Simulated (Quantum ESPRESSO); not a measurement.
## LiH (Fm-3m): a volume series of phonon spectra

Wanted: mode Grüneisen parameters of LiH and a free-energy fit over volumes.

Measurements to reproduce:
- heat capacity C_P per formula unit 28.1 J/mol/K and bulk modulus 33.7 GPa near room temperature (given in “High-Throughput Prediction of Finite-Temperature Properties using the Quasi-Harmonic Approximation”, 2016, arXiv:1603.06924)

Calculated with Quantum ESPRESSO 7.5; DFT LDA, scalar-relativistic, plane waves, GBRV ultrasoft pseudopotentials.

The database entry behind the starting cell differs from later determinations by our own check (the deuteride, about 0.2 % short), so it need not match the best structure at ambient conditions.

### 1. The starting structure

It takes space group Fm-3m (No. 225, cubic). The conventional cell has a = 4.074 Å, b = 4.074 Å, c = 4.074 Å, α = 90.00°, β = 90.00°, γ = 90.00°. Li has 6 H at 2.04 Å nearest. Nearest to H lie 6 Li at 2.04 Å. Farther neighbours are not listed.

### 2. A first coarse run

Before spending time, one coarse run tells the gap and the pressure of the starting cell.

File probe.in:

```
 &control
    calculation='scf',
    prefix='x',
    outdir='./tmp',
    pseudo_dir='./pseudo',
    tprnfor=.true.,
    tstress=.true.,
    verbosity='high',
 /
 &system
    ibrav=0,
    nat=2,
    ntyp=2,
    ecutwfc=45.0,
    ecutrho=270.0,
    occupations='smearing',
    smearing='gaussian',
    degauss=0.01,
 /
 &electrons
    conv_thr=1.0d-07,
    mixing_beta=0.7,
    electron_maxstep=100,
 /
ATOMIC_SPECIES
 Li      6.9400  Li.upf
 H       1.0080  H.upf
CELL_PARAMETERS angstrom
     0.000000000    2.036750000    2.036750000
     2.036750000    0.000000000    2.036750000
     2.036750000    2.036750000    0.000000000
ATOMIC_POSITIONS crystal
 Li     0.000000000   0.000000000   0.000000000
 H      0.500000000   0.500000000   0.500000000
K_POINTS automatic
 8 8 8 0 0 0
```

Launch:

```bash
OMP_NUM_THREADS=1 mpirun -n 8 pw.x -nk 8 -in probe.in > probe.out
```

Log:

```text
Program PWSCF v.7.5

     This program is part of the open-source Quantum ESPRESSO suite
     for quantum simulation of materials; please cite
         "P. Giannozzi et al., J. Phys.:Condens. Matter 21 395502 (2009);
         "P. Giannozzi et al., J. Phys.:Condens. Matter 29 465901 (2017);
         "P. Giannozzi et al., J. Chem. Phys. 152 154105 (2020);
     in publications or presentations arising from this work. More details at

     Message from routine setup:
     using ibrav=0 with symmetry is DISCOURAGED, use correct ibrav instead

     G-vector sticks info
     --------------------
     sticks:   dense  smooth     PW     G-vecs:    dense   smooth      PW
     Sum         559     367    121                 8609     4645     893

     Using Slab Decomposition

     bravais-lattice index     =            0
     lattice parameter (alat)  =       5.4432  a.u.
     unit-cell volume          =     114.0354 (a.u.)^3
     number of atoms/cell      =            2
     number of atomic types    =            2
     number of electrons       =         4.00
     number of Kohn-Sham states=            6
     kinetic-energy cutoff     =      45.0000  Ry
     charge density cutoff     =     270.0000  Ry
     scf convergence threshold =      1.0E-07
     mixing beta               =       0.7000
     number of iterations used =            8  plain     mixing
     Exchange-correlation=  SLA  PZ   NOGX NOGC
                           (   1   1   0   0   0   0   0)

     celldm(1)=   5.443166  celldm(2)=   0.000000  celldm(3)=   0.000000
     celldm(4)=   0.000000  celldm(5)=   0.000000  celldm(6)=   0.000000

     crystal axes: (cart. coord. in units of alat)
               a(1) = (   0.000000   0.707107   0.707107 )
               a(2) = (   0.707107   0.000000   0.707107 )
               a(3) = (   0.707107   0.707107   0.000000 )

     reciprocal axes: (cart. coord. in units 2 pi/alat)
               b(1) = ( -0.707107  0.707107  0.707107 )
               b(2) = (  0.707107 -0.707107  0.707107 )
               b(3) = (  0.707107  0.707107 -0.707107 )

     PseudoPot. # 1 for Li read from file:
     ./pseudo/Li.upf
     Pseudo is Ultrasoft, Zval =  3.0
     Using radial grid of  751 points,  5 beta functions with:
                l(1) =   0
                l(2) =   0
                l(3) =   0
                l(4) =   1
                l(5) =   1
     Q(r) pseudized with 10 coefficients,  rinner =    1.150   1.150   1.150

     PseudoPot. # 2 for H  read from file:
     ./pseudo/H.upf
     Pseudo is Ultrasoft, Zval =  1.0
     Using radial grid of  615 points,  2 beta functions with:
                l(1) =   0
                l(2) =   0
     Q(r) pseudized with  8 coefficients,  rinner =    0.700

     atomic species   valence    mass     pseudopotential
     Li                3.00     6.94000     Li( 1.00)
     H                 1.00     1.00800     H ( 1.00)

     48 Sym. Ops., with inversion, found

                                    s                        frac. trans.

      isym =  1     identity

 cryst.   s( 1) = (     1          0          0      )
                  (     0          1          0      )
                  (     0          0          1      )

 cart.    s( 1) = (  1.0000000 -0.0000000  0.0000000 )
                  ( -0.0000000  1.0000000  0.0000000 )
                  ( -0.0000000  0.0000000  1.0000000 )

      isym =  2     180 deg rotation - cart. axis [0,0,1]

 cryst.   s( 2) = (     0          1         -1      )
                  (     1          0         -1      )
                  (     0          0         -1      )

 cart.    s( 2) = ( -1.0000000  0.0000000  0.0000000 )
                  (  0.0000000 -1.0000000  0.0000000 )
                  (  0.0000000 -0.0000000  1.0000000 )

      isym =  3     180 deg rotation - cart. axis [0,1,0]

 cryst.   s( 3) = (     0         -1          1      )
                  (     0         -1          0      )
                  (     1         -1          0      )

 cart.    s( 3) = ( -1.0000000 -0.0000000 -0.0000000 )
                  (  0.0000000  1.0000000 -0.0000000 )
                  (  0.0000000  0.0000000 -1.0000000 )

      isym =  4     180 deg rotation - cart. axis [1,0,0]

 cryst.   s( 4) = (    -1          0          0      )
                  (    -1          0          1      )
                  (    -1          1          0      )

 cart.    s( 4) = (  1.0000000  0.0000000 -0.0000000 )
                  ( -0.0000000 -1.0000000 -0.0000000 )
                  ( -0.0000000 -0.0000000 -1.0000000 )

      isym =  5     180 deg rotation - cart. axis [1,1,0]

 cryst.   s( 5) = (    -1          0          1      )
[...]
cart.    s( 5) = ( -0.0000000  1.0000000 -0.0000000 )
[...]
isym =  6     180 deg rotation - cart. axis [1,-1,0]

 cryst.   s( 6) = (     0         -1          0      )
[...]
cart.    s( 6) = (  0.0000000 -1.0000000 -0.0000000 )
[...]
isym =  7      90 deg rotation - cart. axis [0,0,-1]

 cryst.   s( 7) = (     0          1          0      )
[...]
cart.    s( 7) = (  0.0000000  1.0000000  0.0000000 )
[...]
isym =  8      90 deg rotation - cart. axis [0,0,1]

 cryst.   s( 8) = (     1          0         -1      )
[...]
cart.    s( 8) = ( -0.0000000 -1.0000000  0.0000000 )
[...]
isym =  9     180 deg rotation - cart. axis [1,0,1]

 cryst.   s( 9) = (    -1          1          0      )
[...]
cart.    s( 9) = (  0.0000000  0.0000000  1.0000000 )
[...]
isym = 10     180 deg rotation - cart. axis [-1,0,1]

 cryst.   s(10) = (     0          0         -1      )
[...]
cart.    s(10) = ( -0.0000000  0.0000000 -1.0000000 )
[...]
isym = 11      90 deg rotation - cart. axis [0,1,0]

 cryst.   s(11) = (     0          0          1      )
[...]
cart.    s(11) = ( -0.0000000 -0.0000000  1.0000000 )
[...]
isym = 12      90 deg rotation - cart. axis [0,-1,0]

 cryst.   s(12) = (     1         -1          0      )
[...]
cart.    s(12) = (  0.0000000 -0.0000000 -1.0000000 )
[...]
isym = 13     180 deg rotation - cart. axis [0,1,1]

 cryst.   s(13) = (     1          0          0      )
[...]
cart.    s(13) = ( -1.0000000  0.0000000 -0.0000000 )
[...]
isym = 14     180 deg rotation - cart. axis [0,1,-1]

[...]
occupation numbers
     1.0000   1.0000   0.0000   0.0000   0.0000   0.0000

          k = 0.2652 0.0884-0.0884 (   576 PWs)   bands (ev):

   -43.0790  -4.0195  10.8963  13.6740  14.1041  17.3985

     occupation numbers
     1.0000   1.0000   0.0000   0.0000   0.0000   0.0000

          k = 0.3536 0.1768-0.1768 (   588 PWs)   bands (ev):

   -43.0636  -2.9756   7.2916  12.2840  13.7321  16.3542

     occupation numbers
     1.0000   1.0000   0.0000   0.0000   0.0000   0.0000

          k =-0.2652-0.4419 0.4419 (   580 PWs)   bands (ev):

[...]
occupation numbers
[...]
k =-0.1768-0.3536 0.3536 (   581 PWs)   bands (ev):

[...]
occupation numbers
[...]
k =-0.0884-0.2652 0.2652 (   582 PWs)   bands (ev):

[...]
occupation numbers
[...]
k = 0.0000-0.1768 0.1768 (   576 PWs)   bands (ev):

[...]
occupation numbers
[...]
k = 0.3536 0.0000 0.0000 (   576 PWs)   bands (ev):

[...]
occupation numbers
[...]
k = 0.4419 0.0884-0.0884 (   581 PWs)   bands (ev):

[...]
occupation numbers
[...]
k =-0.1768-0.5303 0.5303 (   579 PWs)   bands (ev):

[...]
occupation numbers
[...]
k =-0.0884-0.4419 0.4419 (   581 PWs)   bands (ev):

[...]
occupation numbers
[...]
k = 0.0000-0.3536 0.3536 (   590 PWs)   bands (ev):

[...]
k = 0.5303-0.0000 0.0000 (   576 PWs)   bands (ev):

[...]
k =-0.0884-0.6187 0.6187 (   586 PWs)   bands (ev):

[...]
k = 0.0000-0.5303 0.5303 (   588 PWs)   bands (ev):

[...]
k =-0.7071 0.0000 0.0000 (   588 PWs)   bands (ev):

[...]
k = 0.3536 0.1768 0.0000 (   584 PWs)   bands (ev):

[...]
occupation numbers
[...]
k =-0.2652-0.4419 0.6187 (   579 PWs)   bands (ev):

[...]
occupation numbers
[...]
k =-0.1768-0.3536 0.5303 (   578 PWs)   bands (ev):

[...]
occupation numbers
[...]
k =-0.1768-0.5303 0.7071 (   577 PWs)   bands (ev):

[...]
occupation numbers
[...]
k =-0.0884-0.4419 0.6187 (   581 PWs)   bands (ev):

[...]
occupation numbers
[...]
k = 0.0000-0.3536 0.5303 (   578 PWs)   bands (ev):

[...]
occupation numbers
     1.0000   1.0000   0.0000   0.0000   0.0000   0.0000

          k =-0.7071 0.1768-0.0000 (   582 PWs)   bands (ev):

   -43.0427   0.2488   3.5758   7.9214  10.9998  16.8806

     occupation numbers
     1.0000   1.0000   0.0000   0.0000   0.0000   0.0000

          k =-0.7071 0.3536 0.0000 (   604 PWs)   bands (ev):

   -43.0426   0.1363   5.2308   5.2308  11.4732  17.0968

     occupation numbers
     1.0000   1.0000   0.0000   0.0000   0.0000   0.0000

     the Fermi energy is     1.4646 ev

!    total energy              =     -15.51156190 Ry
     estimated scf accuracy    <          8.6E-09 Ry
     smearing contrib. (-TS)   =      -0.00000000 Ry
     internal energy E=F+TS    =     -15.51156190 Ry

     The total energy is F=E-TS. E is the sum of the following terms:
     one-electron contribution =      -8.09342342 Ry
     hartree contribution      =       3.30377811 Ry
     xc contribution           =      -3.91646278 Ry
     ewald contribution        =      -6.80545381 Ry

     convergence has been achieved in   5 iterations

     Forces acting on atoms (cartesian axes, Ry/au):

     atom    1 type  1   force =     0.00000000    0.00000000   -0.00000000
     atom    2 type  2   force =     0.00000000    0.00000000   -0.00000000
     The non-local contrib.  to forces
     atom    1 type  1   force =    -0.00000000    0.00000000    0.00000000
     atom    2 type  2   force =     0.00000000   -0.00000000   -0.00000000
     The ionic contribution  to forces
     atom    1 type  1   force =     0.00000000    0.00000000    0.00000000
     atom    2 type  2   force =     0.00000000   -0.00000000    0.00000000
     The local contribution  to forces
     atom    1 type  1   force =    -0.00000000   -0.00000000   -0.00000000
     atom    2 type  2   force =    -0.00000000   -0.00000000   -0.00000000
     The core correction contribution to forces
     atom    1 type  1   force =     0.00000000    0.00000000    0.00000000
     atom    2 type  2   force =     0.00000000    0.00000000    0.00000000
     The Hubbard contrib.    to forces
     atom    1 type  1   force =     0.00000000    0.00000000    0.00000000
     atom    2 type  2   force =     0.00000000    0.00000000    0.00000000
     The SCF correction term to forces
     atom    1 type  1   force =    -0.00000000    0.00000000   -0.00000000
     atom    2 type  2   force =     0.00000000    0.00000000    0.00000000

     Total force =     0.000000     Total SCF correction =     0.000000

     Computing stress (Cartesian axis) and pressure

          total   stress  (Ry/bohr**3)                   (kbar)     P=      -40.43
  -0.00027481   0.00000000  -0.00000000          -40.43        0.00       -0.00
   0.00000000  -0.00027481  -0.00000000            0.00      -40.43       -0.00
  -0.00000000  -0.00000000  -0.00027481           -0.00       -0.00      -40.43

     kinetic stress (kbar)   3609.50     -0.00     -0.00
                               -0.00   3609.50     -0.00
                               -0.00     -0.00   3609.50

     local   stress (kbar)    632.16      0.00      0.00
                                0.00    632.16     -0.00
                                0.00     -0.00    632.16

     nonloc. stress (kbar)  -1207.13     -0.00     -0.00
                               -0.00  -1207.13     -0.00
                               -0.00     -0.00  -1207.13

     hartree stress (kbar)   1420.62     -0.00      0.00
                               -0.00   1420.62      0.00
                                0.00      0.00   1420.62

     exc-cor stress (kbar)  -1569.24      0.00      0.00
                                0.00  -1569.24      0.00
                                0.00      0.00  -1569.24

     corecor stress (kbar)      0.00      0.00      0.00
                                0.00      0.00      0.00
                                0.00      0.00      0.00

     ewald   stress (kbar)  -2926.33      0.00      0.00
                                0.00  -2926.33      0.00
                                0.00      0.00  -2926.33

     hubbard stress (kbar)      0.00      0.00      0.00
                                0.00      0.00      0.00
                                0.00      0.00      0.00

     DFT-D   stress (kbar)      0.00      0.00      0.00
[...]
XDM     stress (kbar)      0.00      0.00      0.00
[...]
dft-nl  stress (kbar)      0.00      0.00      0.00
                                0.00      0.00      0.00
                                0.00      0.00      0.00

     TS-vdW  stress (kbar)      0.00      0.00      0.00
                                0.00      0.00      0.00
                                0.00      0.00      0.00

     MDB     stress (kbar)      0.00      0.00      0.00
                                0.00      0.00      0.00
                                0.00      0.00      0.00

     3D-RISM stress (kbar)      0.00      0.00      0.00
                                0.00      0.00      0.00
                                0.00      0.00      0.00

     Writing all to output data dir ./tmp/x.save/ :
     XML data file, charge density, pseudopotentials, collected wavefunctions

   JOB DONE.
```

Run time: 1.1 s. Hardware: 8 MPI ranks of Arm Neoverse V1, shared host.

Numbers from this step:

```yaml
volume_per_atom: 8.449 Å³
pressure: -4.043 GPa
gap_on_the_k_mesh: 2.654 eV
```

The start is under -4.0 GPa at this level and looks like an insulator or semiconductor on this mesh.

[end of part 1 of 8]

[Logs are printed without paths, hosts, clocks, repeated set-up lines and the standing remarks that a program may print on its own settings, such as how far it seeks lower states.]

[Hosts, paths, dates, database ids (printed as entryN), source tags and the programs' standing remarks are cut or masked in the printed files.]

[A step with changed settings may run another functional than the one named; its input shows which.]

[Pressures of single members of a volume series are the stress at the run's cutoff; with an incomplete basis they can lie off −dE/dV of the same runs, and they are not shown converged.]
